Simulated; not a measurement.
**NaCaLaF6 (P3): the gap under strain at three levels**

Aim: how the gap of NaCaLaF6 (P3) follows strain, by a semilocal functional, a hybrid and G0W0.

Method: a semilocal functional, HSE06 and G0W0, plane waves, PAW.

### Step 1. Starting point

The structure is trigonal, space group P3 (No. 143). The conventional cell has a = 6.168 Å, b = 6.168 Å, c = 3.788 Å, α = 90.00°, β = 90.00°, γ = 120.00°. Nearest to Na lie 6 F at 2.37 to 2.38 Å. Nearest to Ca lie 9 F at 2.40 to 2.51 Å. Nearest to La lie 9 F at 2.42 to 2.51 Å. Nearest to F lie 1 Na at 2.38 Å and 1 La at 2.42 Å and 2 Ca at 2.50 to 2.51 Å. Nearest to F lie 1 Na at 2.37 Å and 1 Ca at 2.40 Å and 2 La at 2.50 to 2.51 Å. Farther neighbours and most contacts between anions are not listed.

The start is the Materials Project's (PBE, PBE+U or r2SCAN) relaxed structure. Spin-orbit coupling is left out unless a step names it.

### Step 2. Unstrained: relaxing the ions

Gaps follow bond lengths, so the structure is brought to rest first.

This step: DFT, PBE, plane waves, PAW; PAW set soft_1.

Contents of input.yaml:

```yaml
crystal:
  lattice:
    - [6.1683248711, 0.0, 0.0]
    - [-3.0841624356, 5.3419260372, 0.0]
    - [0.0, 0.0, 3.787766]
  atoms:
    - { symbol: Na, position: [0.0, 0.0, 0.003997] }
    - { symbol: Ca, position: [0.33333333, 0.66666667, 0.256985] }
    - { symbol: La, position: [0.66666667, 0.33333333, 0.742299] }
    - { symbol: F, position: [0.61256, 0.917031, 0.753901] }
    - { symbol: F, position: [0.304471, 0.38744, 0.753901] }
    - { symbol: F, position: [0.082969, 0.695529, 0.753901] }
    - { symbol: F, position: [0.388879, 0.08089, 0.245005] }
    - { symbol: F, position: [0.692011, 0.611121, 0.245005] }
    - { symbol: F, position: [0.91911, 0.307989, 0.245005] }
kpoints:
  mp_grid: { grid: [6, 6, 6] }
hamiltonian:
  xc: pbe
  pseudopotentials: { kind: paw, paw: { folder: soft_1 } }
scf:
  occupations: { method: fermi_dirac, width: 0.02 }
relax:
  f_tol: 0.01
output:
  write_density: true
  write_potential: true
  elf: true
  volumetric_format: npy
```

The run is started by

```bash
$ dft run input.yaml --threads 2 --pin off --max-ram 92160MiB --backend cuda --events-out ev --progress --plain --runs-dir out --devices 1 --max-vram 13GiB
```

Numbers of over 12 decimals in the logs are rounded to 6 here.

What it wrote:

```text
GPUs: using 1 of 1 available (devices: 1).
Engine: dft, x86_64-unknown-linux-gnu
Pseudopotentials: kind: paw
Pseudopotential: Na, paw, valence charge 9, recommended cutoff 420 eV (normal), soft_1/Na.paw
Pseudopotential: Ca, paw, valence charge 10, recommended cutoff 420 eV (normal), soft_1/Ca.paw
Pseudopotential: La, paw, valence charge 11, recommended cutoff 420 eV (normal), soft_1/La.paw
Pseudopotential: F, paw, valence charge 7, recommended cutoff 420 eV (normal), soft_1/F.paw
Functional definition: PBE
  parameter kappa = 0.804
  parameter beta = 0.066725
  exchange = pbe_x(kappa = kappa, mu = beta*pi^2/3)
  correlation = pbe_c(beta = beta)
device memory: the entry about to start is reckoned to put 3.2 GiB on a device that reports 41.7 GiB free (of which the cap on the GPU budget leaves the run 13.0 GiB)
GPU FFT provider: cuFFT
GPU libraries: cuBLAS 13.8.2, cuFFT 12.4.0, cuSOLVER 12.3.4
Crystal: 9 atoms, lattice volume = 124.810 Å³
Basis set: ecut = 420 eV, 2419 PW (Γ), exchange–correlation on 90×90×54 points (8 copies of the dense FFT grid, shifted against one another)
Bands: 45, of which v1, the nominal top of the filled ones, is band 36 counted from 1 (35 counted from 0)
Symmetry: 3 space group operations
Space group: P3 (ITA 143), of the structure as read, at distance tolerance 5.0e-5 Å
k-points: 44 of 216 (time reversal used)
Non-local potential: Na, projectors of the file, l = 0: 3, l = 1: 2, l = 2: 1
Non-local potential: Ca, projectors of the file, l = 0: 3, l = 1: 2, l = 2: 2
Non-local potential: La, projectors of the file, l = 0: 3, l = 1: 2, l = 2: 2, l = 3: 3
Non-local potential: F, projectors of the file, l = 0: 2, l = 1: 2, l = 2: 1
PAW form: soft (Blöchl's): semilocal exchange-correlation on the pseudo side does not see the compensation charge
PAW one-centre angular grid: Na, 110 points (default); XC on 64 Gauss nodes
PAW one-centre angular grid: Ca, 110 points (default); XC on 64 Gauss nodes
PAW one-centre angular grid: La, 590 points (default); XC on 64 Gauss nodes
PAW one-centre angular grid: F, 110 points (default); XC on 64 Gauss nodes
Initial density: superposition of atomic densities (chi_scale 0.1, normalization cell, long waves kept (reshape's long-wave potential 0.01 eV rms))
Initial wavefunctions: pseudopotential atomic-orbital guess
GPU buffer pool allocated for 54675 grid points (all kernels)
GPU transforms: local potential and band sums: pruned to the plane-wave sphere, on 45×45×25
Functional: x = pbe(κ = 0.804, μ = 0.219515), c = pbe(β = 0.066725)
SCF iter   1: F=—  HF=-14428.642979 eV  |F-HF|=—  |Δ(HF+E_count)|=         —  Δρ=1.64e-1  dr2=3.41e1  ethr=3.10e-3  ⟨swp⟩=12.3  Hψ=9972  notcnv=0
[...]
relax step   6: F+E_penalty+E_count = -14420.93785335 eV  Δ(F+E_penalty+E_count) = -7.885e-5 eV  max|allowed force component| = 4.444e-3 eV/Å  Δτ_max = 0.0122 Å  (6 SCF iters, accepted)
device memory: the entry about to start is reckoned to put 3.5 GiB (of the 3.6 GiB reckoned in all, the device holds 0.1 GiB already) on a device that reports 50.5 GiB free (of which the cap on the GPU budget leaves the run 12.9 GiB)
NSCF: frozen V_eff on 44 k-points, pencils in batches of 32, up to order 180
[...]
SCF converged after 6 iterations
Free energy (F): -14420.937853 eV
Harris-Foulkes:  -14420.937853 eV  (|F-HF|=2.99e-9)
Internal energy: -14420.937853 eV  (E = F + TS)
E sigma→0 (E₀):  -14420.937853 eV
Fermi energy:    6.745640 eV
--- Per-component energies (eV) ---
  E_band       = -531.353119
  E_kinetic    = 1741.561919
  E_local      = -5605.682202  (includes V_loc(G=0)·N_el)
  E_nonlocal   = 977.432902
  E_hartree    = 1992.814474
  E_xc         = -774.352223
  E_vxc        = -949.587525  (∫ρ·V_xc dr)
  E_paw        = -7804.510397  (= ΣΔE_a)
  E_vpaw       = -680.705498  (= ΣTr[D̂ρ^β])
  E_aug_tail   = 0.004324  (compensation charges beyond the density's cutoff)
  E_ewald      = -4948.206652
  E_smearing   = -0.000000  (= −TS)
  E_closure    = -0.000000  (closes the sum)
  Σ components = -14420.937853   (vs F -14420.937853, Δ=0.00e0)
--- Forces (eV/Å), atoms counted from 1 ---
  atom   1  Na    -0.00000000     0.00000000     0.00061926
  atom   2  Ca    -0.00000000     0.00000000    -0.00013703
  atom   3  La    -0.00000000    -0.00000000    -0.00442780
  atom   4  F     -0.00014007     0.00118663     0.00044124
  atom   5  F      0.00109769    -0.00047201     0.00044124
  atom   6  F     -0.00095761    -0.00071462     0.00044124
  atom   7  F     -0.00137464    -0.00118687     0.00092203
  atom   8  F     -0.00034054     0.00178391     0.00092203
  atom   9  F      0.00171518    -0.00059704     0.00092203
  max |Σ_I F_I| component: 1.44e-4 eV/Å
--- Band table (eV; the first three rows and the last of 44) ---
  k-point 0: bands = [... 32 lower, 3.1672, 3.4897, 3.4897, 3.5227, 10.1217, 10.1835, 10.2133, 10.2133, ... 5 higher]
  k-point 1: bands = [... 32 lower, 3.1445, 3.2796, 3.4009, 3.4132, 10.0912, 10.1753, 10.2055, 10.2072, ... 5 higher]
  k-point 2: bands = [... 32 lower, 3.1659, 3.1979, 3.2982, 3.3531, 10.0070, 10.1596, 10.1954, 10.1965, ... 5 higher]
  k-point 43: bands = [... 32 lower, 3.1376, 3.3921, 3.4152, 3.4423, 10.0843, 10.1802, 10.2024, 10.2032, ... 5 higher]
--- Relaxed structure (6 steps of the walk, 6 accepted, 0 SCFs on fresh bases) ---
  F+E_penalty+E_count = -14420.93785335 eV   max|allowed force component| = 4.444e-3 eV/Å
  atoms:
    - { symbol: Na, position: [6.226867396591775e-19, 0, 0.018782] }
    - { symbol: Ca, position: [0.333333, 0.666667, 0.257925] }
    - { symbol: La, position: [0.666667, 0.333333, 0.739618] }
    - { symbol: F, position: [0.613953, 0.917594, 0.752262] }
    - { symbol: F, position: [0.303641, 0.386047, 0.752262] }
    - { symbol: F, position: [0.082406, 0.696359, 0.752262] }
    - { symbol: F, position: [0.391398, 0.079928, 0.242296] }
    - { symbol: F, position: [0.688530, 0.608602, 0.242296] }
    - { symbol: F, position: [0.920072, 0.311470, 0.242296] }
```

The job ended after 8.9 s (1 × NVIDIA H100 80GB HBM3 (shared by 6 runs) with 2 threads of AMD EPYC 7R13 (Zen 3), shared host; peak memory 1.1 GiB).

Relaxation path:

| step | energy less that of the first step (eV) | largest force component (eV/Å) |
| --- | --- | --- |
| 1 | 0.0000 | 0.0446 |
| 2 | -0.0006 | 0.0360 |
| 3 | -0.0017 | 0.0280 |
| 4 | -0.0023 | 0.0094 |
| 5 | -0.0023 | 0.0093 |
| 6 | -0.0024 | 0.0044 |

The run keeps the 3 symmetry operations that it works with, so distortions that break them were not tested.

The atoms that moved most (Å):

| atom | dx | dy | dz | length |
| --- | --- | --- | --- | --- |
| Na1 | 0.000 | 0.000 | 0.056 | 0.056 |
| F9 | -0.005 | 0.019 | -0.010 | 0.022 |
| F7 | 0.019 | -0.005 | -0.010 | 0.022 |
| F8 | -0.014 | -0.013 | -0.010 | 0.022 |
| La3 | 0.000 | 0.000 | -0.010 | 0.010 |
| F6 | -0.006 | 0.004 | -0.006 | 0.010 |
| F4 | 0.007 | 0.003 | -0.006 | 0.010 |
| F5 | -0.001 | -0.007 | -0.006 | 0.010 |

Final coordinates:

```cif
data_structure
_symmetry_space_group_name_H-M 'P 1'
_symmetry_Int_Tables_number 1
_cell_length_a 6.1683
_cell_length_b 6.1683
_cell_length_c 3.7878
_cell_angle_alpha 90.000
_cell_angle_beta 90.000
_cell_angle_gamma 120.000
_cell_volume 124.81
loop_
_atom_site_label
_atom_site_type_symbol
_atom_site_fract_x
_atom_site_fract_y
_atom_site_fract_z
_atom_site_occupancy
Na1 Na 0.00000 0.00000 0.01878 1
Ca2 Ca 0.33333 0.66667 0.25793 1
La3 La 0.66667 0.33333 0.73962 1
F4 F 0.61395 0.91759 0.75226 1
F5 F 0.30364 0.38605 0.75226 1
F6 F 0.08241 0.69636 0.75226 1
F7 F 0.39140 0.07993 0.24230 1
F8 F 0.68853 0.60860 0.24230 1
F9 F 0.92007 0.31147 0.24230 1
```

### Step 3. Unstrained: PBE

Contents of input.yaml:

```yaml
crystal:
  lattice:
    - [6.1683248711, 0.0, 0.0]
    - [-3.0841624356, 5.3419260372, 0.0]
    - [0.0, 0.0, 3.787766]
  atoms:
    - { symbol: Na, position: [0.0, 0.0, 0.0187819078] }
    - { symbol: Ca, position: [0.3333333333, 0.6666666667, 0.2579253753] }
    - { symbol: La, position: [0.6666666667, 0.3333333333, 0.7396180045] }
    - { symbol: F, position: [0.6139529263, 0.9175940588, 0.7522620947] }
    - { symbol: F, position: [0.3036411324, 0.3860470737, 0.7522620947] }
    - { symbol: F, position: [0.0824059412, 0.6963588676, 0.7522620947] }
    - { symbol: F, position: [0.3913982016, 0.0799281649, 0.2422958094] }
    - { symbol: F, position: [0.6885299633, 0.6086017984, 0.2422958094] }
    - { symbol: F, position: [0.9200718351, 0.3114700367, 0.2422958094] }
kpoints:
  mp_grid: { grid: [6, 6, 6] }
  band_path:
    path:
      - [0.0, 0.0, 0.0]
      - [0.5, 0.0, 0.0]
      - [0.33333333, 0.33333333, 0.0]
      - [0.0, 0.0, 0.5]
      - [0.5, 0.0, 0.5]
      - [0.33333333, 0.33333333, 0.5]
      - [0.5, 0.0, 0.4]
    npoints: 1
hamiltonian:
  xc: pbe
  pseudopotentials: { kind: paw, paw: { folder: soft_1 } }
scf:
  occupations: { method: fermi_dirac, width: 0.02 }
  n_extra_bands: 7
output:
  eigenvalues: true
  forces: true
  stress: true
  write_density: true
  write_potential: true
  elf: true
  volumetric_format: npy
```

What it wrote:

```text
[...]
GPUs: using 1 of 1 available (devices: 1).
[...]
GPU FFT provider: cuFFT
GPU libraries: cuBLAS 13.8.2, cuFFT 12.4.0, cuSOLVER 12.3.4
Crystal: 9 atoms, lattice volume = 124.810 Å³
Basis set: ecut = 420 eV, 2419 PW (Γ), exchange–correlation on 90×90×54 points (8 copies of the dense FFT grid, shifted against one another)
Bands: 43, of which v1, the nominal top of the filled ones, is band 36 counted from 1 (35 counted from 0)
Symmetry: 3 space group operations
[...]
k-points: 44 of 216 (time reversal used)
[...]
GPU buffer pool allocated for 54675 grid points (all kernels)
[...]
SCF iter   1: F=—  HF=-14428.625744 eV  |F-HF|=—  |Δ(HF+E_count)|=         —  Δρ=1.64e-1  dr2=3.41e1  ethr=3.10e-3  ⟨swp⟩=11.3  Hψ=8974  notcnv=0
[...]
SCF iter  11: F=-14420.937853 eV  HF=-14420.937853 eV  |F-HF|=3.40e-8  |Δ(HF+E_count)|=   2.19e-7  Δρ=7.72e-6  dr2=7.59e-8  ethr=1.39e-10  ⟨swp⟩=12.1  Hψ=19904  notcnv=0
SCF 1 converged in 11 iterations: F = -14420.937853 eV  dr2 = 7.59e-8
[...]
NSCF: frozen V_eff on 7 k-points
SCF converged after 11 iterations
Free energy (F): -14420.937853 eV
[...]
Internal energy: -14420.937853 eV  (E = F + TS)
E sigma→0 (E₀):  -14420.937853 eV
Fermi energy:    6.745531 eV
[...]
--- Forces (eV/Å), atoms counted from 1 ---
  atom   1  Na    -0.00000000    -0.00000000     0.00040824
  atom   2  Ca    -0.00000000     0.00000000    -0.00010827
  atom   3  La    -0.00000000    -0.00000000    -0.00442346
  atom   4  F     -0.00014465     0.00119811     0.00042981
  atom   5  F      0.00110992    -0.00047379     0.00042981
  atom   6  F     -0.00096527    -0.00072433     0.00042981
  atom   7  F     -0.00137767    -0.00118927     0.00092868
  atom   8  F     -0.00034110     0.00178773     0.00092868
  atom   9  F      0.00171877    -0.00059846     0.00092868
  max |Σ_I F_I| component: 4.80e-5 eV/Å
--- Stress (GPa, compression-positive) ---
       -0.354977       0.000000       0.000000
       -0.000000      -0.354977      -0.000000
        0.000000      -0.000000      -0.037129
  P = ⅓ Tr σ = -0.2490 GPa (-2.490 kbar)
--- Band table (eV; the first three rows and the last of 44) ---
  k-point 0: bands = [... 32 lower, 3.1673, 3.4898, 3.4898, 3.5228, 10.1214, 10.1832, 10.2130, 10.2130, ... 3 higher]
  k-point 1: bands = [... 32 lower, 3.1445, 3.2797, 3.4010, 3.4133, 10.0910, 10.1750, 10.2052, 10.2069, ... 3 higher]
  k-point 2: bands = [... 32 lower, 3.1659, 3.1979, 3.2983, 3.3532, 10.0067, 10.1593, 10.1951, 10.1962, ... 3 higher]
  k-point 43: bands = [... 32 lower, 3.1377, 3.3922, 3.4153, 3.4424, 10.0840, 10.1799, 10.2021, 10.2029, ... 3 higher]
```

It took 5.8 s on 1 × NVIDIA H100 80GB HBM3 (shared by 6 runs) with 2 threads; peak memory 1 GiB.

The column dr2 measures how far the density is from self-consistency, as an energy; F and HF (Harris–Foulkes) agree once it is small.

Numbers from this step:

```yaml
pressure: -0.2490 GPa
gap: 6.450 eV
valence_top_at: Γ
conduction_bottom_at: A
least_direct_gap: 6.486 eV
```

The gap is indirect, with the least direct gap 0.04 eV higher.

### Step 4. Unstrained: G0W0

Now the one-shot GW correction: screening in the RPA, then the self-energy of the levels asked for. This step takes PAW set soft_1 files.

This step: G0W0 on PBE, plane waves, PAW; PAW set soft_1.

input.yaml, the sections that differ from step 3:

```yaml
kpoints:
  mp_grid: { grid: [3, 3, 4] }
scf:
  occupations: { method: fixed }
gw:
  n_empty_bands: 469
  ecut_chi: 140
  qp_bands: [v3, c3]
  qp_kpoints: band_edges
  screening: { model: contour_deformation }
# crystal, hamiltonian: as in step 3
# output: removed
```

What it wrote:

```text
GPUs: using 1 of 1 available (devices: 1).
[...]
GPU FFT provider: cuFFT
GPU libraries: cuBLAS 13.8.2, cuFFT 12.4.0, cuSOLVER 12.3.4
Crystal: 9 atoms, lattice volume = 124.810 Å³
Basis set: ecut = 420 eV, 2419 PW (Γ)
Bands: 45, of which v1, the nominal top of the filled ones, is band 36 counted from 1 (35 counted from 0)
Symmetry: 3 space group operations
[...]
k-points: 11 of 36 (time reversal used)
[...]
GPU buffer pool allocated for 54675 grid points (all kernels)
[...]
SCF iter   1: F=—  HF=-14428.625032 eV  |F-HF|=—  |Δ(HF+E_count)|=         —  Δρ=1.64e-1  dr2=3.39e1  ethr=3.10e-3  ⟨swp⟩=4.6  Hψ=1667  notcnv=0  defer=43
[...]
SCF iter  11: F=-14420.937816 eV  HF=-14420.937816 eV  |F-HF|=6.92e-9  |Δ(HF+E_count)|=   3.07e-7  Δρ=6.72e-6  dr2=5.27e-8  ethr=1.39e-10  ⟨swp⟩=14.4  Hψ=2601  notcnv=0
SCF 1 converged in 11 iterations: F = -14420.937816 eV  dr2 = 5.27e-8
[...]
G₀W₀ screening: q 1/11
[... further progress lines ...]
[...]
SCF converged after 11 iterations
Free energy (F): -14420.937816 eV
[...]
Internal energy: -14420.937816 eV  (E = F + TS)
E sigma→0 (E₀):  -14420.937816 eV
Fermi energy:    3.522753 eV
[...]
--- Band table (eV; the first three rows and the last of 11) ---
  k-point 0: bands = [... 32 lower, 3.1673, 3.4898, 3.4898, 3.5228, 10.1216, 10.1834, 10.2132, 10.2132, ... 5 higher]
  k-point 1: bands = [... 32 lower, 3.1241, 3.1679, 3.3213, 3.3568, 10.0472, 10.1673, 10.1992, 10.2008, ... 5 higher]
  k-point 2: bands = [... 32 lower, 3.2287, 3.2287, 3.3742, 3.3742, 9.9729, 10.1518, 10.2025, 10.2025, ... 5 higher]
  k-point 10: bands = [... 32 lower, 3.2313, 3.3674, 3.3871, 3.4920, 10.0494, 10.1694, 10.1892, 10.1923, ... 5 higher]
--- G₀W₀: contour deformation, 6 samples at zero and on the imaginary axis and 0 off it, 36 q-points, 469 empty bands' worth ---
  eigenvalues of the whole cell's RPA ε∞ on this k-mesh (on a slab, of 1 + 4πα/V) = 2.3148, 2.3148, 2.3979; static W/v taken at q = 0 is 0.426278
  bands read: the sum over 505 bands ends inside a degenerate multiplet in 1 slot, whose members it reads at an even weight; the widest, k=2: bands 505 to 506 (counted from 1) at 1/2 each
  gw.qp_kpoints: band_edges: 11 of 11 stored k-points solved, in 1 pass; an edge of the gap read off the rows below is read off those points alone
  `?` marks the rows in doubt; gw_qp.tsv's column doubts and the gw_qp event give each row's grounds
    ik  band        ε_KS         Σx   Σc(E_QP)       V_xc       Z   E_QP_lin       E_QP  E_QP is
     0    34      3.4898   -31.5857     5.6085   -24.0794  0.7805     1.5492     1.5921  root
     0    35      3.4898   -31.5857     5.6085   -24.0794  0.7805     1.5492     1.5921  root
     0    36      3.5228   -31.7631     5.6995   -24.1517  0.7794     1.5670     1.6109  root
     0    37     10.1216   -18.8800    -8.2330   -31.7578  0.7843    15.3268    14.7665  root ?
     0    38     10.1834   -20.6205    -9.1607   -34.7524  0.7730    15.9393    15.1546  root ?
     0    39     10.2132   -20.5831    -9.1098   -34.6514  0.7739    15.9418    15.1717  root ?
     1    34      3.1679   -31.0490     5.6394   -23.4449  0.7782     1.1543     1.2032  root
     1    35      3.3213   -31.2394     5.6258   -23.6698  0.7793     1.3308     1.3775  root
     1    36      3.3568   -31.2692     5.6930   -23.6169  0.7782     1.3493     1.3974  root
     1    37     10.0472   -19.7403    -8.7053   -33.2878  0.7794    15.5532    14.8894  root ?
     1    38     10.1673   -20.5978    -9.1513   -34.7234  0.7733    15.9225    15.1416  root ?
     1    39     10.1992   -20.5364    -8.9829   -34.4516  0.7749    15.8754    15.1314  root ?
     2    34      3.2287   -31.2075     5.7149   -23.5159  0.7778     1.2025     1.2520  root
     2    35      3.3742   -31.3664     5.7497   -23.6510  0.7772     1.3596     1.4085  root
[...]
2    37      9.9729   -20.0763    -8.9070   -33.9239  0.7781    15.6215    14.9136  root ?
     2    38     10.1518   -20.5654    -9.1254   -34.6627  0.7737    15.8976    15.1237  root ?
[...]
9    36      3.4053   -31.4275     5.6828   -23.8122  0.7784     1.4266     1.4729  root
[...]
9    39     10.1781   -20.3510    -9.0054   -34.2968  0.7760    15.8588    15.1184  root ?
    10    34      3.3674   -31.3318     5.6113   -23.7875  0.7799     1.3888     1.4344  root
    10    35      3.3871   -31.4515     5.7108   -23.8038  0.7778     1.4034     1.4502  root
    10    36      3.4920   -31.5533     5.6935   -23.9267  0.7789     1.5131     1.5590  root
    10    37     10.0494   -19.8666    -8.7492   -33.4795  0.7789    15.5886    14.9131  root ?
    10    38     10.1694   -20.6194    -9.1306   -34.7193  0.7733    15.9166    15.1388  root ?
    10    39     10.1892   -20.4694    -8.9564   -34.3535  0.7755    15.8531    15.1169  root ?
```

Elapsed: 52 s, on 1 × NVIDIA H100 80GB HBM3 (shared by 6 runs) with 2 threads; peak memory 1.6 GiB.

This step gave:

| Item | Value |
| --- | --- |
| bands summed | 505 |
| RPA ε∞ on this mesh (eigenvalues) | 2.315, 2.315, 2.398 |
| plane waves in the screening matrix | 445 |
| q-points in the mesh | 36 |
| G0W0 gap on the mesh | 13.16 eV |
| k of the valence top | 0, 0, 0 |
| k of the conduction bottom | 0, 0, 0 |
| starting gap on the mesh | 6.450 eV |
| Z at the valence top | 0.7794 |
| Z at the conduction bottom | 0.7843 |
| least direct G0W0 gap on the computed points | 13.16 eV |

The gap on the mesh goes from 6.45 eV to 13.16 eV, a correction of +6.71 eV, though a band edge has moved to another state. The program marks an edge row as in doubt.

(Continued in part 2 of 4.)

[Paths, hosts, dates, memory and timing lines, banners, echoed tables and standing remarks are left out of the program output.]

[Logs are printed without paths, hosts, clocks, repeated set-up lines and the standing remarks that a program may print on its own settings, such as how far it seeks lower states.]

[Runs of the session that timed out or met a known fault of the program may be left out.]

[Cells called generated may have been cut or substituted from an entry of the Crystallography Open Database or the Materials Project.]

[Hosts, paths, dates, database ids (printed as entryN), source tags and the programs' standing remarks are cut or masked in the printed files.]
